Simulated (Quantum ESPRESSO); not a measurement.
# Ti K ELNES/XANES of MgTi2O4 (I-4m2) from DFT, part 2 of 2

How do site, polarisation and core hole shape the Ti K edge of MgTi2O4 (I-4m2)?

Quantum ESPRESSO 7.5; X-ray absorption near-edge structure, plane-wave PAW PBEsol, one-electron final states by a Lanczos continued fraction.

So far. Step 10 (Spectrum with XCH, Ti atom 1): Main maxima below 30 eV (height): 3.2 eV (0.20), 11.0 eV (1.16), 17.1 eV (3.34) and 18.0 eV (3.18).  Step 10 (Spectrum with XCH, Ti atom 1): The total-energy difference is 4979.15 eV. One term is added: -22.82 eV, since the hole is spin-paired here and a spin-polarised one costs that much less in the free atom (computed apart). The photon energy is then 4956.33 eV. The tabulated edge of the element is 4966 eV.

### 14. Spectrum with XCH, Ti atom 2

Contents of xspectra.in:

```
&input_xspectra
   calculation='xanes_dipole', edge='K'
   prefix='x', outdir='tmp', xiabs=2, xe0=9.5103
   xonly_plot=.false., x_save_file='xanes.sav'
   xniter=3000, xcheck_conv=20, xerror=0.005
   xcoordcrys=.false., xepsilon(1)=1, xepsilon(2)=0, xepsilon(3)=0
/
&plot
   xnepoint=413, xemin=-10, xemax=45, terminator=.true., cut_occ_states=.true.
   xgamma=0.4
/
&pseudos
   filecore='../Ti.wfc'
/
&cut_occ
   cut_desmooth=0.1, cut_stepl=0.05, cut_stepu=0.05, cut_ierror=1e-5
/
5 5 4 0 0 0
```

Launch:

```console
$ OMP_NUM_THREADS=1 mpirun --oversubscribe --bind-to none -np 4 xspectra.x -nk 4 -in xspectra.in > xspectra.out
```

It took 4.8 min on 4 MPI ranks of Intel Xeon Platinum 8488C (Sapphire Rapids), shared host; peak memory 0.23 GiB; 19 min of CPU time.

The Ti K spectrum, Ti atom 2, excited-electron core hole (neutral cell) (energy from the energy zero of the input (xe0, at the border of filled and empty states); intensity scaled to a mean of 1 over the first 20 eV; the points at xe0, where the cut of filled states can leave a spike, are interpolated; polarised curves are means over the symmetry-equivalent atoms):

| E (eV) | isotropic | ε ⊥ c | ε ∥ c |
| --- | --- | --- | --- |
| -2.0 | 0.02 | 0.02 | 0.02 |
| -1.0 | 0.02 | 0.02 | 0.02 |
| 0.0 | 0.03 | 0.03 | 0.03 |
| 1.0 | 0.05 | 0.05 | 0.04 |
| 2.0 | 0.08 | 0.09 | 0.05 |
| 3.0 | 0.14 | 0.18 | 0.05 |
| 4.0 | 0.17 | 0.22 | 0.07 |
| 5.0 | 0.14 | 0.13 | 0.14 |
| 6.0 | 0.27 | 0.20 | 0.42 |
| 7.0 | 0.48 | 0.42 | 0.59 |
| 8.0 | 0.63 | 0.63 | 0.65 |
| 9.0 | 0.66 | 0.66 | 0.65 |
| 10.0 | 0.63 | 0.65 | 0.61 |
| 11.0 | 0.95 | 0.90 | 1.04 |
| 12.0 | 0.85 | 0.84 | 0.87 |
| 13.0 | 0.97 | 0.88 | 1.15 |
| 14.0 | 1.07 | 1.05 | 1.11 |
| 15.0 | 1.24 | 1.26 | 1.21 |
| 16.0 | 2.22 | 2.14 | 2.39 |
| 17.0 | 3.45 | 3.39 | 3.57 |
| 18.0 | 3.18 | 3.20 | 3.14 |
| 19.0 | 2.24 | 2.35 | 2.03 |
| 20.0 | 1.55 | 1.57 | 1.52 |
| 21.0 | 1.39 | 1.23 | 1.73 |
| 22.0 | 1.12 | 1.14 | 1.08 |
| 23.0 | 0.83 | 0.88 | 0.73 |
| 24.0 | 0.74 | 0.83 | 0.57 |
| 25.0 | 0.91 | 1.00 | 0.73 |
| 26.0 | 1.02 | 1.02 | 1.00 |
| 27.0 | 1.27 | 1.16 | 1.48 |
| 28.0 | 1.35 | 1.34 | 1.37 |
| 29.0 | 1.47 | 1.39 | 1.65 |
| 30.0 | 1.88 | 1.94 | 1.76 |
| 31.0 | 1.64 | 1.80 | 1.33 |
| 32.0 | 1.55 | 1.68 | 1.28 |

Main maxima below 30 eV (height): 3.5 eV (0.21), 8.4 eV (0.70), 11.1 eV (0.97), 12.8 eV (0.98), 17.1 eV (3.48) and 27.1 eV (1.27). A K edge sees empty p states. The first eV above the zero hold little dipole weight, as the lowest empty bands are of d character; the main edge, of 4p character, rises through 0.6 near 8 eV above the zero.

The total-energy difference is 4979.19 eV. With the free-atom term of -22.82 eV for this edge, the photon energy is 4956.37 eV.

### 15. Another broadening

Contents of xspectra_plot.in:

```
&input_xspectra
   calculation='xanes_dipole', edge='K'
   prefix='x', outdir='tmp', xiabs=2, xe0=9.5103
   xonly_plot=.true., x_save_file='xanes.sav'
   xniter=3000, xcheck_conv=20, xerror=0.005
   xcoordcrys=.false., xepsilon(1)=1, xepsilon(2)=0, xepsilon(3)=0
/
&plot
   xnepoint=413, xemin=-10, xemax=45, terminator=.true., cut_occ_states=.true.
   gamma_mode='variable', gamma_energy(1)=4, gamma_energy(2)=25, gamma_value(1)=0.47, gamma_value(2)=4
/
&pseudos
   filecore='../Ti.wfc'
/
&cut_occ
   cut_desmooth=0.1, cut_stepl=0.05, cut_stepu=0.05, cut_ierror=1e-5
/
5 5 4 0 0 0
```

Launch:

```console
$ OMP_NUM_THREADS=1 xspectra.x -in xspectra_plot.in > xspectra_plot.out
```

Elapsed: 5.6 s, on 1 MPI rank; peak memory 0.05 GiB.

With a Lorentzian half width 0.47 eV up to 4 eV, rising linearly to 4 eV at 25 eV, the maxima are 3.5 eV (0.25), 17.4 eV (2.19) and 29.6 eV (1.45).

### 16. Reference energy of the cell

The cell and mesh change for the next run, so it gets a reference energy of its own.

Contents of scf.in:

```
&control
   calculation='scf', prefix='x', pseudo_dir='../pp', outdir='tmp', tprnfor=.true.
/
&system
   ibrav=0, nat=7, ntyp=3, nbnd=26
   ecutwfc=58, ecutrho=430
   occupations='smearing', smearing='mv', degauss=0.015
/
&electrons
   conv_thr=7.0e-08, electron_maxstep=120
   mixing_beta=0.5
/
ATOMIC_SPECIES
Ti 1.0 Ti.pbesol-nx-kjpaw.UPF
Mg 1.0 Mg.pbesol-spnl-kjpaw.UPF
O 1.0 O.pbesol-n-kjpaw.UPF
CELL_PARAMETERS angstrom
  -4.11490758 0.00000000 0.00000000
  0.00000000 4.11490758 0.00000000
  2.05745379 -2.05745379 -4.23228922
ATOMIC_POSITIONS crystal
Ti   0.75000000 0.25000000 0.50000000
Ti   0.50000000 0.50000000 0.00000000
Mg   0.25000000 0.75000000 0.50000000
O    0.49960250 0.99960250 0.99920500
O    0.74510700 0.74510700 0.49021400
O    0.00039750 0.50039750 0.00079500
O    0.25489300 0.25489300 0.50978600
K_POINTS automatic
7 7 7 0 0 0
```

Launch:

```console
$ OMP_NUM_THREADS=1 mpirun --oversubscribe --bind-to none -np 4 pw.x -nk 4 -in scf.in > scf.out
```

The job ended after 42 s (4 MPI ranks; peak memory 0.18 GiB).

### 17. Cell with XCH, Ti atom 1

A smaller cell brings the holes closer; here they are 4.1 Å apart.

Changed against the first core-hole run: supercell atoms from 14 to 7.

Edit scf.in of step 16 so:

```diff
@@ -4,3 +4,3 @@
 &system
-   ibrav=0, nat=7, ntyp=3, nbnd=26
+   ibrav=0, nat=7, ntyp=4, nbnd=27
    ecutwfc=58, ecutrho=430
@@ -13,2 +13,3 @@
 ATOMIC_SPECIES
+Ti0 1.0 Ti.pbesol-nx-kjpaw-1sch.UPF
 Ti 1.0 Ti.pbesol-nx-kjpaw.UPF
@@ -21,3 +22,3 @@
 ATOMIC_POSITIONS crystal
-Ti   0.75000000 0.25000000 0.50000000
+Ti0  0.75000000 0.25000000 0.50000000
 Ti   0.50000000 0.50000000 0.00000000
```

Elapsed: 57 s, on 4 MPI ranks; peak memory 0.17 GiB; 3.8 min of CPU time.

### 18. Spectrum with XCH, Ti atom 1

Changed against the first core-hole run: supercell atoms from 14 to 7.

Edit xspectra.in of step 14 so:

```diff
@@ -2,3 +2,3 @@
    calculation='xanes_dipole', edge='K'
-   prefix='x', outdir='tmp', xiabs=2, xe0=9.5103
+   prefix='x', outdir='tmp', xiabs=1, xe0=9.3175
    xonly_plot=.false., x_save_file='xanes.sav'
@@ -17,2 +17,2 @@
 /
-5 5 4 0 0 0
+6 6 6 0 0 0
```

Launch:

```console
$ OMP_NUM_THREADS=1 mpirun --oversubscribe --bind-to none -np 4 xspectra.x -nk 4 -in xspectra.in > xspectra.out
```

Elapsed: 2.4 min, on 4 MPI ranks; peak memory 0.13 GiB.

These settings depart from the first run's and aren't meant as converged.

Against the first run the r.m.s. difference is 4 %. The highest intensity below 24 eV stays at 17.1 eV.

| E (eV) | first run | this run |
| --- | --- | --- |
| -2.0 | 0.02 | 0.02 |
| -0.5 | 0.02 | 0.03 |
| 1.0 | 0.05 | 0.07 |
| 2.5 | 0.11 | 0.13 |
| 4.0 | 0.15 | 0.10 |
| 5.5 | 0.22 | 0.21 |
| 7.0 | 0.58 | 0.61 |
| 8.5 | 0.73 | 0.77 |
| 10.0 | 0.87 | 0.85 |
| 11.5 | 0.93 | 0.93 |
| 13.0 | 0.78 | 0.85 |
| 14.5 | 1.06 | 1.04 |
| 16.0 | 2.26 | 2.18 |
| 17.5 | 2.98 | 3.02 |
| 19.0 | 2.13 | 2.14 |
| 20.5 | 1.57 | 1.60 |
| 22.0 | 1.03 | 1.05 |
| 23.5 | 0.72 | 0.77 |
| 25.0 | 0.97 | 0.91 |
| 26.5 | 1.22 | 1.31 |
| 28.0 | 1.37 | 1.34 |
| 29.5 | 1.47 | 1.48 |
| 31.0 | 1.55 | 1.59 |

### 19. What the core hole does

Both curves are counted from their own zero, so only the shift of weight within the empty states shows.

| E (eV) | no hole | XCH |
| --- | --- | --- |
| -2.0 | 0.02 | 0.02 |
| -1.0 | 0.02 | 0.02 |
| 0.0 | 0.03 | 0.03 |
| 1.0 | 0.05 | 0.05 |
| 2.0 | 0.10 | 0.09 |
| 3.0 | 0.18 | 0.18 |
| 4.0 | 0.17 | 0.15 |
| 5.0 | 0.17 | 0.15 |
| 6.0 | 0.41 | 0.34 |
| 7.0 | 0.61 | 0.58 |
| 8.0 | 0.71 | 0.67 |
| 9.0 | 0.74 | 0.71 |
| 10.0 | 0.85 | 0.87 |
| 11.0 | 1.10 | 1.15 |
| 12.0 | 0.78 | 0.85 |
| 13.0 | 0.73 | 0.78 |
| 14.0 | 0.89 | 0.93 |
| 15.0 | 1.11 | 1.24 |
| 16.0 | 1.99 | 2.26 |
| 17.0 | 3.03 | 3.33 |
| 18.0 | 3.20 | 3.17 |
| 19.0 | 2.48 | 2.13 |
| 20.0 | 1.83 | 1.58 |
| 21.0 | 1.50 | 1.36 |
| 22.0 | 1.17 | 1.03 |
| 23.0 | 0.79 | 0.75 |
| 24.0 | 0.78 | 0.72 |
| 25.0 | 0.97 | 0.97 |
| 26.0 | 1.23 | 1.18 |
| 27.0 | 1.27 | 1.26 |
| 28.0 | 1.49 | 1.37 |
| 29.0 | 1.56 | 1.48 |
| 30.0 | 1.68 | 1.56 |
| 31.0 | 1.66 | 1.55 |
| 32.0 | 1.48 | 1.33 |

With each curve scaled to its own mean, the area from −2 to 6 eV with the hole is 0.8 against 0.9, and the centre of weight from −1 to 20 eV moves by -0.0 eV (first and strongest maxima below 20 eV: 10.8 eV (1.14) and 18.2 eV (3.22) without the hole, 3.2 eV (0.20), 11.0 eV (1.16), 17.1 eV (3.34) and 18.0 eV (3.18) with it): the near-edge weight falls against the higher-lying part.

### 20. Site by site

| atom | surroundings | onset shift (eV) | energy of the highest intensity below 24 eV |
| --- | --- | --- | --- |
| 1 | 4 O at 2.06 Å and 2 O at 2.12 Å (distorted octahedral, site symmetry -4m2) | +0.00 | 17.1 |
| 2 | 4 O at 2.06 Å and 2 O at 2.07 Å (octahedral, site symmetry -4m2) | +0.03 | 17.1 |

On one energy scale, from the first site's zero:

| E (eV) | atom 1 | atom 2 |
| --- | --- | --- |
| -2.0 | 0.02 | 0.02 |
| -1.0 | 0.02 | 0.02 |
| 0.0 | 0.03 | 0.03 |
| 1.0 | 0.05 | 0.05 |
| 2.0 | 0.09 | 0.08 |
| 3.0 | 0.18 | 0.13 |
| 4.0 | 0.15 | 0.18 |
| 5.0 | 0.15 | 0.13 |
| 6.0 | 0.34 | 0.27 |
| 7.0 | 0.58 | 0.47 |
| 8.0 | 0.67 | 0.63 |
| 9.0 | 0.71 | 0.66 |
| 10.0 | 0.87 | 0.64 |
| 11.0 | 1.15 | 0.94 |
| 12.0 | 0.85 | 0.85 |
| 13.0 | 0.78 | 0.97 |
| 14.0 | 0.93 | 1.06 |
| 15.0 | 1.24 | 1.22 |
| 16.0 | 2.26 | 2.17 |
| 17.0 | 3.33 | 3.44 |
| 18.0 | 3.17 | 3.19 |
| 19.0 | 2.13 | 2.28 |
| 20.0 | 1.58 | 1.56 |
| 21.0 | 1.36 | 1.41 |
| 22.0 | 1.03 | 1.12 |
| 23.0 | 0.75 | 0.84 |
| 24.0 | 0.72 | 0.74 |
| 25.0 | 0.97 | 0.91 |
| 26.0 | 1.18 | 1.01 |
| 27.0 | 1.26 | 1.27 |
| 28.0 | 1.37 | 1.34 |
| 29.0 | 1.48 | 1.47 |
| 30.0 | 1.56 | 1.87 |
| 31.0 | 1.55 | 1.65 |
| 32.0 | 1.33 | 1.55 |

### 21. Outcome

| Property | Result |
| --- | --- |
| absorber and edge | Ti K, atom 1 of the ground-state input (counted from 1) |
| surroundings | 4 O at 2.06 Å and 2 O at 2.12 Å (distorted octahedral, site symmetry -4m2) |
| highest intensity below 24 eV | 17.1 eV above the zero, height 3.34 |
| photon energy of the zero, with the added terms | 4956.3 eV (raw 4979.2 eV; PBEsol puts this hole about 6 eV below PBE, itself good to a few eV) |

**Reading.** The Ti K edge of atom 1, with 4 O at 2.06 Å and 2 O at 2.12 Å (distorted octahedral, site symmetry -4m2), has its highest intensity of the first 24 eV at 17.1 eV above the zero, near 4973 eV in photon energy (PBEsol puts this hole about 6 eV below PBE, itself good to a few eV), 3.3 times the mean level of the first 20 eV (Lorentzian half width 0.4 eV). The Ti K spectra of the 2 sites differ in shape by up to 8 % r.m.s. after the best shift, and their zeros spread over 0.03 eV. With each curve scaled to its own mean, the area from −2 to 6 eV with the hole is 0.8 against 0.9, and the centre of weight from −1 to 20 eV moves by -0.0 eV (first and strongest maxima below 20 eV: 10.8 eV (1.14) and 18.2 eV (3.22) without the hole, 3.2 eV (0.20), 11.0 eV (1.16), 17.1 eV (3.34) and 18.0 eV (3.18) with it): the near-edge weight falls against the higher-lying part. The quadrupole part peaks at 0.5 eV with 1.5 % of the dipole spectrum's mean level. A cell with holes 4.1 Å apart changes the curve by 4 % r.m.s. (4 % after the best shift). The strongest dipole feature below the main edge lies at 3.2 eV (height 0.20); the site lacks an inversion centre, which allows local p–d mixing besides the mixing with the neighbours' empty states; the run doesn't separate the two. The unit cell's mesh shows no gap over 0.35 eV. That is right for a metallic compound; for a small-gap or correlated insulator it would be the fault of the functional or of the assumed magnetic order, and the hole would be screened too well. Quadrupole 1s→3d transitions, which feed the pre-edge, are not in the dipole spectrum. The holes are only 5.1 Å apart, so the shape is probably not converged with cell size; no larger cell was run here. Lifetime broadening is put in by hand, and intensities beyond about 20 eV depend on it and on the partial waves; weight that the partial waves miss at high energy is lost. The structure is a computed Materials Project entry and may be a hypothetical form.

[Logs are printed without paths, hosts, clocks, repeated set-up lines and the standing remarks that a program may print on its own settings, such as how far it seeks lower states.]

[Hosts, paths, dates, database ids (printed as entryN), source tags and the programs' standing remarks are cut or masked in the printed files.]

[Lists of maxima count a maximum above −3 eV only where it reaches 4 % of the highest in the window and stands out from its surroundings by 2 % of it (1.5 % where it reaches 55 %); shoulders and weaker maxima are passed over, and of the rest the first, up to two pre-edge ones and the few strongest are named.]
